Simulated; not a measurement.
# How well the gap of AlAs (F-43m) can be computed, part 3 of 3

The study climbs from cheap functionals to G0W0 on AlAs (F-43m) and then asks what each convergence step is worth.

Density functionals, hybrids, G0W0, plane waves, PAW. Known limits of the many-body steps: not at the basis limit; no spin-orbit coupling.

So far. Step 9 (G0W0@PBE, 10×10×10 mesh, 189 empty bands, screening to …): Against the run with 8×8×8 mesh, 189 empty bands, screening to 150 eV, hard PAW files, the gap moves by +0.002 eV. Step 10 (G0W0@HSE06, 8×8×8 mesh, 407 empty bands, screening to …): Against the run with 8×8×8 mesh, 407 empty bands, screening to 250 eV, hard PAW files on PBE, the gap moves by +0.29 eV, while the start moved by +0.63 eV.

In doubt: masses and optical values from hybrid runs of this build are listed as unsure (steps 10, 11), which bears on the screening that GW takes from such a start.

## Step 11: G0W0@PBE0, 8×8×8 mesh, 407 empty bands, screening to 250 eV, hard PAW files

This step: G0W0 on PBE0, plane waves, PAW.

The input, input.yaml:

```yaml
crystal:
  lattice:
    - [0.0, 2.8304, 2.8304]
    - [2.8304, 0.0, 2.8304]
    - [2.8304, 2.8304, 0.0]
  atoms:
    - { symbol: Al, position: [0.0, 0.0, 0.0] }
    - { symbol: As, position: [0.25, 0.25, 0.25] }
kpoints:
  mp_grid: { grid: [8, 8, 8] }
hamiltonian:
  xc: pbe0
  pseudopotentials: { kind: paw, source: dft }
scf:
  occupations: { method: fixed }
gw:
  n_empty_bands: 407
  ecut_chi: 250
  qp_bands: [v2, c2]
  qp_kpoints: band_edges
  screening: { model: contour_deformation }
```

The run is started by

```console
dft run input.yaml --threads 3 --pin off --max-ram 92160MiB --backend cuda --events-out ev --progress --plain --runs-dir out --devices 1 --max-vram 13GiB
```

Numbers of over 12 decimals in the logs are rounded to 6 here.

The program printed:

```text
GPUs: using 1 of 1 available (devices: 1).
[...]
GPU FFT provider: cuFFT
GPU libraries: cuBLAS 13.8.2, cuFFT 12.4.0, cuSOLVER 12.3.4
Crystal: 2 atoms, lattice volume = 45.350 Å³
Basis set: ecut = 900 eV, 2733 PW (Γ)
Bands: 17, of which v1, the nominal top of the filled ones, is band 13 counted from 1 (12 counted from 0)
Symmetry: 24 space group operations
[...]
k-points: 29 of 512 (time reversal used)
[...]
1    14     10.6114    -8.6889    -3.9226   -12.3071  0.8151    10.3077    10.3070  root
     1    15     12.4549    -6.5402    -4.1568   -10.3737  0.8017    12.1328    12.1317  root
[...]
28    12      2.7666   -14.8597     1.8791   -12.8269  0.7756     2.6127     2.6130  root
    28    13      3.1862   -14.6446     1.6797   -12.8124  0.7830     3.0333     3.0336  root
    28    14     12.0896    -5.8908    -4.0274    -9.4585  0.8072    11.6320    11.6299  root
    28    15     13.6753    -7.5362    -4.5750   -11.7214  0.7874    13.2876    13.2855  root
[key lines of the parts left out:]
Free energy (F): -7290.097172 eV
Fermi energy:    6.304514 eV
```

Wall time 4.1 min (1 × NVIDIA H100 80GB HBM3 (shared by 6 runs) with 3 threads of AMD EPYC 7R13 (Zen 3), shared host); peak memory 7.7 GiB; 7.6 min of CPU time.

This step gave:

```yaml
bands_summed: 420
rpa_eps_infinity_on_this_mesh_eigenvalues: 6.260, 6.260, 6.260
plane_waves_in_the_screening_matrix: 411
g0w0_gap_on_the_mesh: 2.669 eV
k_of_the_valence_top: 0, 0, 0
k_of_the_conduction_bottom: 0, -0.5, -0.5
starting_gap_on_the_mesh: 2.724 eV
least_direct_g0w0_gap_on_the_computed_points: 3.573 eV
```

Against the run with 8×8×8 mesh, 407 empty bands, screening to 250 eV, hard PAW files on HSE06, the gap moves by +0.17 eV, while the start moved by +0.65 eV.

## Step 12: G0W0@LDA, 8×8×8 mesh, 407 empty bands, screening to 250 eV, hard PAW files

This step: G0W0 on LDA, plane waves, PAW.

input.yaml, as its differences from that of step 11:

```diff
@@ -11,3 +11,3 @@
 hamiltonian:
-  xc: pbe0
+  xc: lda
   pseudopotentials: { kind: paw, source: dft }
```

The program printed:

```text
GPUs: using 1 of 1 available (devices: 1).
[...]
GPU FFT provider: cuFFT
GPU libraries: cuBLAS 13.8.2, cuFFT 12.4.0, cuSOLVER 12.3.4
Crystal: 2 atoms, lattice volume = 45.350 Å³
Basis set: ecut = 900 eV, 2733 PW (Γ)
Bands: 17, of which v1, the nominal top of the filled ones, is band 13 counted from 1 (12 counted from 0)
Symmetry: 24 space group operations
[...]
k-points: 29 of 512 (time reversal used)
[...]
1    15     11.3811    -6.7668    -4.5845   -11.6560  0.7587    11.6875    11.6857  root
[...]
28    12      3.6468   -14.8139     2.2206   -11.9452  0.7227     2.9867     2.9987  root
    28    13      4.0057   -14.5301     1.9559   -11.9445  0.7341     3.3660     3.3760  root
    28    14     11.0979    -6.2179    -4.4014   -10.7604  0.7655    11.2393    11.2389  root
    28    15     12.4068    -7.9199    -5.0828   -13.3292  0.7365    12.7357    12.7333  root
[key lines of the parts left out:]
SCF converged after 7 iterations
Free energy (F): -7181.116626 eV
Fermi energy:    6.839074 eV
```

Elapsed: 2.7 min, on 1 × NVIDIA H100 80GB HBM3 (shared by 6 runs) with 3 threads; peak memory 2.6 GiB.

This step gave:

| Item | Value |
| --- | --- |
| bands summed | 420 |
| RPA ε∞ on this mesh (eigenvalues) | 9.629, 9.629, 9.629 |
| plane waves in the screening matrix | 411 |
| G0W0 gap on the mesh | 2.139 eV |
| k of the valence top | 0, 0, 0 |
| k of the conduction bottom | 0, -0.5, -0.5 |
| starting gap on the mesh | 1.349 eV |
| least direct G0W0 gap on the computed points | 2.885 eV |

Against the run with 8×8×8 mesh, 407 empty bands, screening to 250 eV, hard PAW files on PBE0, the gap moves by −0.53 eV, while the start moved by −1.37 eV.

## Step 13: The ladder

Times are wall times on 1 × NVIDIA H100 80GB HBM3 (shared by 6 runs) with 3 threads of AMD EPYC 7R13 (Zen 3), shared host. The host was busy with other work, so they are no guide to cost. G0W0 rows are gaps on the mesh, lowered by the amount that the mesh misses the start's edges, a rough step that assumes the same correction there.

```
                                         level  gap (eV)  least direct gap (eV)     time
                                           PBE      1.45                   2.06     16 s
                                       PBE+SOC      1.35                   1.96    6.7 s
                                         HSE06      2.09                   2.99     13 s
                                     HSE06+SOC      1.99                   2.89     19 s
          G0W0@PBE (189 empty bands, hard PAW)      2.13                      -     56 s
          G0W0@PBE (407 empty bands, hard PAW)      2.21                      -  3.4 min
          G0W0@PBE (762 empty bands, hard PAW)      2.24                      -  8.7 min
G0W0@PBE (189 empty bands, 10×10×10, hard PAW)      2.13                      -  4.1 min
        G0W0@HSE06 (407 empty bands, hard PAW)      2.50                      -  6.2 min
         G0W0@PBE0 (407 empty bands, hard PAW)      2.67                      -  4.1 min
          G0W0@LDA (407 empty bands, hard PAW)      2.14                      -  2.7 min
```

## Step 14: Adding up the best estimate

```
                                                                   term      eV  running total (eV)
                                             G0W0 on the mesh, top rung   2.236               2.236
to the limit, by a line in one over the bands through the two top rungs  +0.036               2.273
                                   shift on 10×10×10 less that on 8×8×8  +0.002               2.274
                                            spin-orbit change, from PBE  −0.098               2.177
```

Changes that are not added in, each against a run with equal bands and cutoff:

```
     change     eV
start HSE06  +0.29
 start PBE0  +0.46
  start LDA  −0.07
```

## Step 15: Outcome

* PBE gap: 1.45 eV, indirect
* HSE06: 2.09 eV
* G0W0, top rung on the mesh: 2.24 eV
* best estimate, G0W0@PBE with spin-orbit change: 2.18 eV
* GW settings of the top rung: 8×8×8 mesh, 762 empty bands, screening to 380 eV, hard PAW files
* known limits: one-shot GW, static lattice

What this shows: The best estimate for G0W0@PBE is 2.18 eV, indirect by PBE+SOC, against 1.35 eV at the start (both with spin-orbit coupling). The pair of rungs below gives a limit +0.002 eV away. Of the changes left open the largest, +0.46 eV, comes from starting at PBE0. Among the functionals HSE06 comes nearest: −0.18 eV from the estimate without its spin-orbit term (2.27 eV). All runs took 31 min, 97 % of it in G0W0. Against experiment, by the best estimate: the direct gap of 2.89 eV lies −0.12 eV from the measured 3.018 eV (direct, 300 K, quoted 2023). An exciton line or allowed optical edge lies below the quasiparticle gap by the binding energy; a forbidden edge can push the onset above it. The calculation has static nuclei and no excitons; a measured gap holds zero-point and thermal motion, which mostly lowers it.

[Paths, hosts, dates, memory and timing lines, banners, echoed tables and standing remarks are left out of the program output.]

[Logs are printed without paths, hosts, clocks, repeated set-up lines and the standing remarks that a program may print on its own settings, such as how far it seeks lower states.]

[Runs of the session that timed out or met a known fault of the program may be left out.]

[Cells called generated may have been cut or substituted from an entry of the Crystallography Open Database or the Materials Project.]

[Hosts, paths, dates, database ids (printed as entryN), source tags and the programs' standing remarks are cut or masked in the printed files.]
